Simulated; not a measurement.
# Dielectric response of CaF2 (110) films, part 7 of 7

How well do thin fluorite CaF2 (110) films screen a perpendicular field?

Plane-wave DFT, PBE, built-in PAW (the session's first sound run).

So far, distance between the outer atoms (Å): step 6 (response with the atoms held, 12 atoms, units 4) 5.92; step 19 (18 atoms, units 6) 9.84; step 27 (21 atoms, units 7) 11.8; step 32 (27 atoms, units 9) 15.7; step 41 (36 atoms, units 12) 21.6.

### 43. Static ε from the series

This step: plane-wave DFT, PBE, built-in PAW; permittivity from the thickness series, atoms relaxed.

The same fit for the relaxed films. The nearer its slope lies to 1, the more ε hangs on small errors.

This step gave:

```yaml
slope: 0.8982
intercept_of_the_fit: 2.123 Å
eps_of_the_interior: 9.825
```

Equivalent conductor thickness against distance between the outer atoms:

```
distance between the outer atoms (Å)  equivalent conductor thickness (Å)
                                5.92                                7.42
                                9.84                                11.0
                               15.73                                16.2
```

By hand, from the thinnest and the thickest film: slope = (16.243 − 7.425) / (15.730 − 5.918) = 0.899, so ε = 1/(1 − 0.899) = 9.87. One nm of such a film has the capacitance of 3.9/9.87 = 0.40 nm of SiO₂ (its equivalent oxide thickness).

### 44. The bulk crystal

This step: plane-wave DFT, PBE, built-in PAW.

System of this step: fluorite CaF2. It takes space group Fm-3m (No. 225, cubic). The conventional cell has a = 5.460 Å, b = 5.460 Å, c = 5.460 Å, α = 90.00°, β = 90.00°, γ = 90.00°. Nearest to Ca lie 8 F at 2.36 Å. Nearest to F lie 4 Ca at 2.36 Å. Farther neighbours and most contacts between anions are not listed.

Band edges are better read in the bulk than in a thin slab, where confinement and surface states shift them. The bulk run gives them against its mean potential.

Input file input.yaml:

```yaml
crystal:
  lattice:
    - [0.0, 2.73, 2.73]
    - [2.73, 0.0, 2.73]
    - [2.73, 2.73, 0.0]
  atoms:
    - { symbol: Ca, position: [0.0, 0.0, 0.0] }
    - { symbol: F, position: [0.25, 0.25, 0.25] }
    - { symbol: F, position: [0.75, 0.75, 0.75] }
kpoints:
  mp_grid: { grid: [10, 10, 10] }
  band_path: { path: [VBM, CBM], npoints: 1 }
hamiltonian:
  xc: pbe
scf:
  occupations: { method: fixed }
  convergence: { dr2_threshold: 1.0e-09 }
output:
  eigenvalues: true
checkpoint:
  write: bulk.run
  compress: false
  write_wavefunctions: false
```

Command:

```bash
$ dft run input.yaml --threads 16 --pin off --max-ram 32768MiB --backend cpu --events-out ev --progress --plain --runs-dir out
```

Numbers of over 12 decimals in the logs are rounded to 6 here.

Log:

```text
[...]
Crystal: 3 atoms, lattice volume = 40.693 Å³
Basis set: ecut = 420 eV, 821 PW (Γ)
Bands: 16, of which v1, the nominal top of the filled ones, is band 12 counted from 1 (11 counted from 0)
Symmetry: 48 space group operations
[...]
k-points: 47 of 1000
[...]
SCF iter   1: F=—  HF=-3439.802923 eV  |F-HF|=—  |Δ(HF+E_count)|=         —  Δρ=9.83e-4  dr2=2.60e-4  ethr=1.77e-3  ⟨swp⟩=4.4  Hψ=3791  notcnv=0  defer=43
[...]
SCF iter   8: F=-3439.803183 eV  HF=-3439.803183 eV  |F-HF|=4.09e-10  |Δ(HF+E_count)|=  8.12e-10  Δρ=1.09e-6  dr2=4.53e-10  ethr=4.17e-12  ⟨swp⟩=4.0  Hψ=2832  notcnv=0
SCF 1 converged in 8 iterations: F = -3439.803183 eV  dr2 = 4.53e-10
[...]
SCF converged after 8 iterations
Free energy (F): -3439.803183 eV
[...]
Internal energy: -3439.803183 eV  (E = F + TS)
E sigma→0 (E₀):  -3439.803183 eV
Fermi energy:    3.336878 eV
[...]
--- Band table (eV; the first three rows and the last of 47) ---
  k-point 0: bands = [... 8 lower, 1.2299, 3.0821, 3.0821, 3.0821, 10.6445, 12.5126, 12.5126, 14.5717]
  k-point 1: bands = [... 8 lower, 1.3134, 2.9621, 3.0352, 3.0352, 10.9066, 12.5339, 12.5339, 14.4719]
  k-point 2: bands = [... 8 lower, 1.5277, 2.6801, 2.9101, 2.9101, 11.5634, 12.5890, 12.5890, 14.2662]
  k-point 46: bands = [... 8 lower, 2.1014, 2.4973, 3.0481, 3.2584, 11.7518, 13.1260, 13.1311, 13.4723]
```

The job ended after 0.62 s (16 threads of Arm Neoverse V1, shared host; peak memory 0.35 GiB; 4.6 s of CPU time).

Numbers from this step:

| Property | Result |
| --- | --- |
| gap on the k-mesh | 7.308 eV |
| gap along the path | 7.308 eV |
| smallest direct gap along the path | 7.562 eV |
| gap, the smaller of path and mesh | 7.308 eV |

The gap is 7.31 eV.

### 45. Band edges against the vacuum, levels PBE

This step: plane-wave DFT, PBE, built-in PAW; band edges against the vacuum, bulk levels by PBE.

System of this step: CaF2 (110), 12 units. The cell holds 36 atoms: 12 Ca and 24 F. Cell: a = 3.861 Å, b = 5.460 Å, c = 39.234 Å, α = 90.0°, β = 90.0°, γ = 90.0°. It derives from CaF2 (fluorite CaF2). Vacuum lies along c.

The averaged potential in the middle of the thickest slab ties the bulk's levels to the vacuum level.

Input file align.yaml:

```yaml
surface:
  bulk: { run: bulk.run }
  slab: { run: end12.run, axis: 3 }
  face: plus
  period: 1.9304
```

Command:

```bash
$ dft align-bands align.yaml -- --threads 16 --pin off
```

Log:

```text
plus face
ionisation energy 7.175 eV
electron affinity -0.132 eV
  bulk: levels by pbe on the potential of pbe; from 18.65 to 20.58 Å its average varies by 0.1889 eV and climbs by -0.0000; the bulk's density to 1.78 % (its layers are strained against the bulk's: take a thicker slab or side, or run the bulk at their strain)
  vacuum: slopes by 0.0001 eV/Å; line-up 7.3186 eV
  the slab's own level stands +0.454 eV from the bulk's
  of the slab's run: its band edges are its mesh's, and a band can turn off it. A run with kpoints.band_path: { path: [VBM, CBM], npoints: 1 } finds the zone's; the potential's macroscopic average varies by 0.1889 eV from 18.652 to 20.582 Å, more than 0.03 eV: the crystal is too thin there to have an interior, or the window reaches out of it, or the period is not the layers'
```

It took 0.07 s on 16 threads.

Numbers from this step:

- ionisation energy: 7.175 eV
- electron affinity: -0.1325 eV
- slab level shift: 0.4540 eV

Check by hand: ionisation energy less affinity, 7.18 − (-0.13) = 7.31 eV, is the bulk gap at this level.

The program warns that the averaged potential varies by 0.19 eV in the slab's middle, which these edges carry as an error.

### 46. The bulk with HSE06, k-mesh 6×6×6

This step: plane-wave DFT, HSE06, built-in PAW.

System of this step: fluorite CaF2. It takes space group Fm-3m (No. 225, cubic). Conventional cell: a = 5.460 Å, b = 5.460 Å, c = 5.460 Å, α = 90.00°, β = 90.00°, γ = 90.00°. Nearest to Ca lie 8 F at 2.36 Å. F has 4 Ca at 2.36 Å nearest. Farther neighbours and most contacts between anions are not listed.

A hybrid functional removes part of the gap error, and is affordable in the small bulk cell.

input.yaml, the sections that differ from step 44:

```yaml
kpoints:
  mp_grid: { grid: [6, 6, 6] }
hamiltonian:
  xc: hse06
scf:
  occupations: { method: fixed }
  convergence: { dr2_threshold: 1.0e-08 }
checkpoint:
  write: bulk-hse.run
  compress: false
  write_wavefunctions: false
# crystal, output: as in step 44
```

Command:

```bash
$ dft run input.yaml --threads 16 --pin off --max-ram 32768MiB --backend cpu --events-out ev --progress --plain --runs-dir out
```

Log:

```text
[...]
davidson cushion auto → on  (no smearing: the cushion is to keep the highest requested band from converging to the state above it; pin scf.eigensolver.cushion to override)
Crystal: 3 atoms, lattice volume = 40.693 Å³
Basis set: ecut = 420 eV, 821 PW (Γ)
Bands: 16, of which v1, the nominal top of the filled ones, is band 12 counted from 1 (11 counted from 0)
Symmetry: 48 space group operations
[...]
k-points: 16 of 216
[...]
SCF iter   1: F=—  HF=-3439.803315 eV  |F-HF|=—  |Δ(HF+E_count)|=         —  Δρ=5.91e-4  dr2=4.94e-5  ethr=1.77e-3  ⟨swp⟩=2.0  Hψ=1924  notcnv=0
[...]
SCF iter   2: F=-3439.803646 eV  HF=-3439.803561 eV  |F-HF|=8.47e-5  |Δ(HF+E_count)|=   2.46e-4  Δρ=2.65e-4  dr2=4.98e-6  ethr=2.06e-7  ⟨swp⟩=4.7  Hψ=922  notcnv=0
SCF 1 stopped early in 2 iterations: F = -3439.803646 eV  dr2 = 4.98e-6
[...]
Exchange kernel: α = 0.2500, screened, ω = 0.2079 Å⁻¹, Wigner–Seitz truncation, v(0) = 1046.4395 eV·Å³, q-mesh 6×6×6, nearest image of the exchange supercell L = 23.16 Å, pair-density grid 18×18×18, without the augmentation charges, whose exchange is taken in its separable form by FFT convolution over the k-point mesh (sized by the pseudopotential files, 24×24×24 at the most), smooth part of the exact exchange by density-matrix convolution
Frozen-core exchange: fock
SCF iter   1: F=—  HF=-3440.378866 eV  |F-HF|=—  |Δ(HF+E_count)|=         —  Δρ=9.65e-3  dr2=4.71e-2  ethr=2.08e-7  ⟨swp⟩=7.8  Hψ=1500  notcnv=0
[...]
SCF iter   7: F=-3440.370484 eV  HF=-3440.370484 eV  |F-HF|=4.99e-9  |Δ(HF+E_count)|=   3.43e-5  Δρ=1.12e-5  dr2=3.05e-7  ethr=9.54e-10  ⟨swp⟩=5.1  Hψ=1125  notcnv=0
SCF 2 stopped early in 7 iterations: F = -3440.370484 eV  dr2 = 3.05e-7
[...]
hybrid outer 1: dexx = +9.803e-3 eV, tail = 1.43e-5 eV
[...]
Frozen-core exchange: fock
SCF iter   1: F=—  HF=-3440.370645 eV  |F-HF|=—  |Δ(HF+E_count)|=         —  Δρ=7.53e-5  dr2=1.70e-6  ethr=2.98e-7  ⟨swp⟩=3.2  Hψ=696  notcnv=0
[...]
SCF iter   3: F=-3440.370644 eV  HF=-3440.370644 eV  |F-HF|=3.58e-9  |Δ(HF+E_count)|=   1.85e-7  Δρ=3.74e-6  dr2=4.91e-9  ethr=1.43e-10  ⟨swp⟩=4.5  Hψ=815  notcnv=0
SCF 3 converged in 3 iterations: F = -3440.370644 eV  dr2 = 4.91e-9
hybrid outer 2: dexx = +2.884e-7 eV, tail = 1.64e-8 eV, Δε = 9.98e-4 eV (about 3.55e-5 eV left of the loop's levels)
hybrid SCF converged: 2 outer / 10 inner (+2 warm-up), last move |dexx| = 2.88e-7 eV, tail = 1.64e-8 eV
[...]
Free energy (F): -3440.370644 eV
Frozen-core exchange: fock
[...]
Internal energy: -3440.370644 eV  (E = F + TS)
E sigma→0 (E₀):  -3440.370644 eV
Fermi energy:    1.725767 eV
[...]
--- Band table (eV; the first three rows and the last of 16) ---
  k-point 0: bands = [... 8 lower, -0.4672, 1.4586, 1.4586, 1.4586, 11.1022, 13.5369, 13.5369, 15.8086]
  k-point 1: bands = [... 8 lower, -0.2431, 1.1611, 1.3321, 1.3321, 11.7861, 13.5909, 13.5909, 15.5433]
  k-point 2: bands = [... 8 lower, 0.1899, 0.6529, 1.0415, 1.0415, 13.1191, 13.7031, 13.7031, 15.1924]
  k-point 15: bands = [... 8 lower, 0.3017, 0.9876, 1.4227, 1.6611, 12.4338, 14.1085, 14.3098, 14.7206]
```

It took 2 s on 16 threads; peak memory 1.1 GiB.

Numbers from this step:

```
gap on the k-mesh : 9.376 eV
```

The gap is 9.38 eV.

### 47. Band edges against the vacuum, levels HSE06

This step: plane-wave DFT, PBE, built-in PAW; band edges against the vacuum, bulk levels by HSE06.

System of this step: CaF2 (110), 12 units. The cell holds 36 atoms: 12 Ca and 24 F. Cell: a = 3.861 Å, b = 5.460 Å, c = 39.234 Å, α = 90.0°, β = 90.0°, γ = 90.0°. It derives from CaF2 (fluorite CaF2). Vacuum lies along c.

The same line-up with the hybrid's levels.

Input file align.yaml:

```yaml
surface:
  bulk: { run: bulk.run, levels_from: { run: bulk-hse.run } }
  slab: { run: end12.run, axis: 3 }
  face: plus
  period: 1.9304
```

Command:

```bash
$ dft align-bands align.yaml -- --threads 16 --pin off
```

Log:

```text
plus face
ionisation energy 8.786 eV
electron affinity -0.590 eV
  bulk: levels by hse06 on the potential of pbe; from 18.65 to 20.58 Å its average varies by 0.1889 eV and climbs by -0.0000; the bulk's density to 1.78 % (its layers are strained against the bulk's: take a thicker slab or side, or run the bulk at their strain)
  vacuum: slopes by 0.0001 eV/Å; line-up 7.3186 eV
  of the bulk's run: of the levels' run: its band edges are its mesh's, and a band can turn off it. A run with kpoints.band_path: { path: [VBM, CBM], npoints: 1 } finds the zone's; its band edges are of a coarser mesh than the slab's or the interface's, whose density can shift them: a run under levels_from is taken as it is
[...]
```

The job ended after 0.09 s (16 threads).

This step gave:

* ionisation energy: 8.786 eV
* electron affinity: -0.5902 eV

Check by hand: ionisation energy less affinity, 8.79 − (-0.59) = 9.38 eV, is the bulk gap at this level.

The program warns that the averaged potential varies by 0.19 eV in the slab's middle, which these edges carry as an error.

### 48. Varying the input

This step: plane-wave DFT, PBE, built-in PAW.

System of this step: CaF2 (110), 4 units. The cell holds 12 atoms: 4 Ca and 8 F. Cell: a = 3.861 Å, b = 5.460 Å, c = 23.791 Å, α = 90.0°, β = 90.0°, γ = 90.0°. It derives from CaF2 (fluorite CaF2). Vacuum lies along c.

A run with a changed input: it repeats the earlier run at 0.05 V/Å, 4 units with accuracy to high, scf.mixing.algorithm to anderson, scf.mixing.beta to 0.3 and scf.mixing.ndim to 2.

Input file input.yaml:

```yaml
crystal:
  lattice:
    - [3.86080303, 0.0, 0.0]
    - [0.0, 5.46, 0.0]
    - [0.0, 0.0, 23.7912045379]
  atoms:
    - { symbol: Ca, position: [0.5, 0.5, 0.3843058195] }
    - { symbol: F, position: [0.0, 0.7386249793, 0.3756253776] }
    - { symbol: F, position: [0.0, 0.2613750207, 0.3756253776] }
    - { symbol: Ca, position: [0.0, 0.0, 0.4534064193] }
    - { symbol: F, position: [0.5, 0.2494236391, 0.459965685] }
    - { symbol: F, position: [0.5, 0.7505763609, 0.459965685] }
    - { symbol: Ca, position: [0.5, 0.5, 0.5465935882] }
    - { symbol: F, position: [0.0, 0.7494236523, 0.5400343062] }
    - { symbol: F, position: [0.0, 0.2505763477, 0.5400343062] }
    - { symbol: Ca, position: [0.0, 0.0, 0.6156941828] }
    - { symbol: F, position: [0.5, 0.2386249716, 0.6243746263] }
    - { symbol: F, position: [0.5, 0.7613750284, 0.6243746263] }
kpoints:
  mp_grid: { grid: [8, 6, 1] }
hamiltonian:
  xc: pbe
scf:
  occupations: { method: fixed }
  convergence: { dr2_threshold: 1.0e-10 }
  mixing: { algorithm: anderson, beta: 0.3, ndim: 2 }
efield:
  axis: 3
  dipole_correction: true
  ramp_position: 0.97
  ramp_width: 0.06
  amplitude: 0.05
output:
  write_potential: true
  write_density: true
  volumetric_format: npy
accuracy: high
```

Command:

```bash
$ dft run input.yaml --threads 16 --pin off --max-ram 32768MiB --backend cpu --events-out ev --progress --plain --runs-dir out
```

Log:

```text
[...]
Crystal: 12 atoms, lattice volume = 501.518 Å³
Basis set: ecut = 420 eV, 9829 PW (Γ)
Bands: 60, of which v1, the nominal top of the filled ones, is band 48 counted from 1 (47 counted from 0)
Symmetry: 4 space group operations
k-points: 20 of 48
[...]
SCF iter   1: F=—  HF=-13764.453005 eV  |F-HF|=—  |Δ(HF+E_count)|=         —  Δρ=6.54e-2  dr2=2.20e1  ethr=3.10e-3  p=0.050 e·Å  D=1.79e-2 V/Å  ΔV_dip=-0.43 eV  dr2_dipole=4.00e-4  V_vac-E_F(+/−)=13.71/13.05 eV  ⟨swp⟩=7.2  Hψ=4154  notcnv=0  defer=190
[...]
SCF iter  22: F=-13757.729921 eV  HF=-13757.729921 eV  |F-HF|=5.46e-11  |Δ(HF+E_count)|=  1.84e-10  Δρ=1.86e-7  dr2=8.18e-11  ethr=1.00e-12  p=0.027 e·Å  D=9.72e-3 V/Å  ΔV_dip=-0.23 eV  dr2_dipole=1.43e-15  V_vac-E_F(+/−)=7.17/6.32 eV  ⟨swp⟩=28.5  Hψ=7238  notcnv=0
SCF 1 converged in 22 iterations: F = -13757.729921 eV  dr2 = 8.18e-11
[...]
SCF converged after 22 iterations
[...]
Free energy (F): -13757.729921 eV
[...]
Internal energy: -13757.729921 eV  (E = F + TS)
E sigma→0 (E₀):  -13757.729921 eV
Fermi energy:    -3.308514 eV
Dipole field:    D = 0.009719 V/Å  (p = 0.026937 e·Å, saw-weighted, corrected)
Work function:   not extracted (applied field tilts the vacuum); planar V_es + V_field profile in the machine report
[...]
--- Band table (eV; the first three rows and the last of 20) ---
  k-point 0: bands = [... 44 lower, -4.1442, -4.0376, -3.4354, -3.3085, 2.2937, 2.5965, 3.4362, 4.1455, ... 8 higher]
  k-point 1: bands = [... 44 lower, -4.1656, -4.0566, -3.5811, -3.4544, 2.4396, 2.7318, 3.5842, 4.2338, ... 8 higher]
  k-point 2: bands = [... 44 lower, -4.1766, -4.0817, -3.9321, -3.8069, 2.8259, 3.0997, 4.0048, 4.1994, ... 8 higher]
  k-point 19: bands = [... 44 lower, -4.1238, -4.0880, -4.0445, -3.9805, 4.3926, 4.4678, 4.4844, 4.5837, ... 8 higher]
```

Elapsed: 9.1 s, on 16 threads; peak memory 2.5 GiB.

Numbers from this step:

```
gap on the k-mesh       : 5.602 eV
dipole along the normal : 0.02694 e·Å
```

```
                     quantity  this run  earlier run  difference
dipole along the normal (e·Å)   0.02694      0.02694     -5.9e-6
       gap on the k-mesh (eV)     5.602        5.603     -9.4e-4
```

Nothing in the table moves by 0.01 in its unit (for the dipole 0.5 % and 5e-5 e·Å). The run took 22 SCF cycles against 12.

### 49. A changed input

Another changed input: it repeats the earlier run at 0.05 V/Å, 4 units with basis.xc_grid to 3, scf.mixing.algorithm to msr1 and scf.mixing.beta to 0.7.

input.yaml, as its differences from that of step 48:

```diff
@@ -25,3 +25,3 @@
   convergence: { dr2_threshold: 1.0e-10 }
-  mixing: { algorithm: anderson, beta: 0.3, ndim: 2 }
+  mixing: { algorithm: msr1, beta: 0.7 }
 efield:
@@ -36,2 +36,3 @@
   volumetric_format: npy
-accuracy: high
+basis:
+  xc_grid: 3
```

Log:

```text
[...]
Crystal: 12 atoms, lattice volume = 501.518 Å³
Basis set: ecut = 420 eV, 9829 PW (Γ), exchange–correlation on 81×120×480 points (27 copies of the dense FFT grid, shifted against one another)
Bands: 60, of which v1, the nominal top of the filled ones, is band 48 counted from 1 (47 counted from 0)
Symmetry: 4 space group operations
k-points: 20 of 48
[...]
SCF iter   1: F=—  HF=-13764.452647 eV  |F-HF|=—  |Δ(HF+E_count)|=         —  Δρ=6.54e-2  dr2=2.20e1  ethr=3.10e-3  p=0.050 e·Å  D=1.79e-2 V/Å  ΔV_dip=-0.43 eV  dr2_dipole=4.00e-4  V_vac-E_F(+/−)=13.71/13.05 eV  ⟨swp⟩=7.2  Hψ=4154  notcnv=0  defer=190
[...]
SCF iter  12: F=-13757.729671 eV  HF=-13757.729671 eV  |F-HF|=1.07e-10  |Δ(HF+E_count)|=   5.32e-9  Δρ=1.18e-7  dr2=3.85e-11  ethr=1.00e-12  p=0.027 e·Å  D=9.72e-3 V/Å  ΔV_dip=-0.23 eV  dr2_dipole=1.61e-13  V_vac-E_F(+/−)=7.17/6.32 eV  ⟨swp⟩=34.8  Hψ=8221  notcnv=0
SCF 1 converged in 12 iterations: F = -13757.729671 eV  dr2 = 3.85e-11
[...]
SCF converged after 12 iterations
Free energy (F): -13757.729671 eV
[...]
Internal energy: -13757.729671 eV  (E = F + TS)
E sigma→0 (E₀):  -13757.729671 eV
Fermi energy:    -3.308533 eV
Dipole field:    D = 0.009719 V/Å  (p = 0.026937 e·Å, saw-weighted, corrected)
Work function:   not extracted (applied field tilts the vacuum); planar V_es + V_field profile in the machine report
[...]
--- Band table (eV; the first three rows and the last of 20) ---
  k-point 0: bands = [... 44 lower, -4.1442, -4.0377, -3.4355, -3.3085, 2.2930, 2.5957, 3.4573, 4.1484, ... 8 higher]
  k-point 1: bands = [... 44 lower, -4.1657, -4.0566, -3.5812, -3.4544, 2.4390, 2.7310, 3.6057, 4.2347, ... 8 higher]
  k-point 2: bands = [... 44 lower, -4.1766, -4.0818, -3.9322, -3.8069, 2.8252, 3.0988, 4.0260, 4.1999, ... 8 higher]
  k-point 19: bands = [... 44 lower, -4.1238, -4.0880, -4.0445, -3.9806, 4.3924, 4.4677, 4.4844, 4.5833, ... 8 higher]
```

The job ended after 7.8 s (16 threads; peak memory 2.6 GiB; 1.8 min of CPU time).

```
                     quantity  this run  earlier run  difference
dipole along the normal (e·Å)   0.02694      0.02694     -5.5e-6
       gap on the k-mesh (eV)     5.602        5.603     -0.0015
```

Nothing in the table moves by 0.01 in its unit (for the dipole 0.5 % and 5e-5 e·Å).

### 50. Outcome

| Item | Value |
| --- | --- |
| electronic ε from the thickness series | 2.27 |
| static ε from the thickness series | 9.82 |
| local electronic ε, middle of 12 units | 2.27 |
| ionisation energy, levels by PBE | 7.18 eV |
| electron affinity, levels by PBE | -0.132 eV |
| ionisation energy, levels by HSE06 | 8.79 eV |
| electron affinity, levels by HSE06 | -0.590 eV |

In words: The films give an electronic ε of 2.27 and a static ε of 9.82. The slope of the series and the field inside the thickest film give 2.27 and 2.27, in agreement. Ions raise ε from 2.27 to 9.82. HSE06 levels deepen the valence edge by 1.61 eV on the same PBE surface dipole. The bulk conduction edge lies above the vacuum level: a negative electron affinity. The alignment warns that the averaged potential still varies by 0.19 eV in the slab's middle, which the band edges carry as an error. The in-plane lattice constants are held at typed bulk values. Semilocal functionals tend to overestimate the electronic ε a little.

Calculation against experiment:

```
                                                                  quantity  measured  PBE, slope of the films
static dielectric constant (real relative permittivity at 29.25 GHz, 15 K)     6.483           9.82 (+51.5 %)
```

Measured values from arxiv:1209.0110 (2012).

Verdict: The static dielectric constant is off by +51.5 %: a clear miss. The grades are ours: good and fair within 10 and 25 % for the static dielectric constant. Zero-point motion and thermal motion (measured at up to 15 K) are not in the computed static dielectric constant.

[Logs are printed without paths, hosts, clocks, repeated set-up lines and the standing remarks that a program may print on its own settings, such as how far it seeks lower states.]

[Hosts, paths, dates, database ids (printed as entryN), source tags and the programs' standing remarks are cut or masked in the printed files.]

[Maps of the electrostatic potential energy from the program leave out the sawtooth potential of an applied field or a dipole correction, so their vacuum need not be flat; planar profiles and work functions include it.]
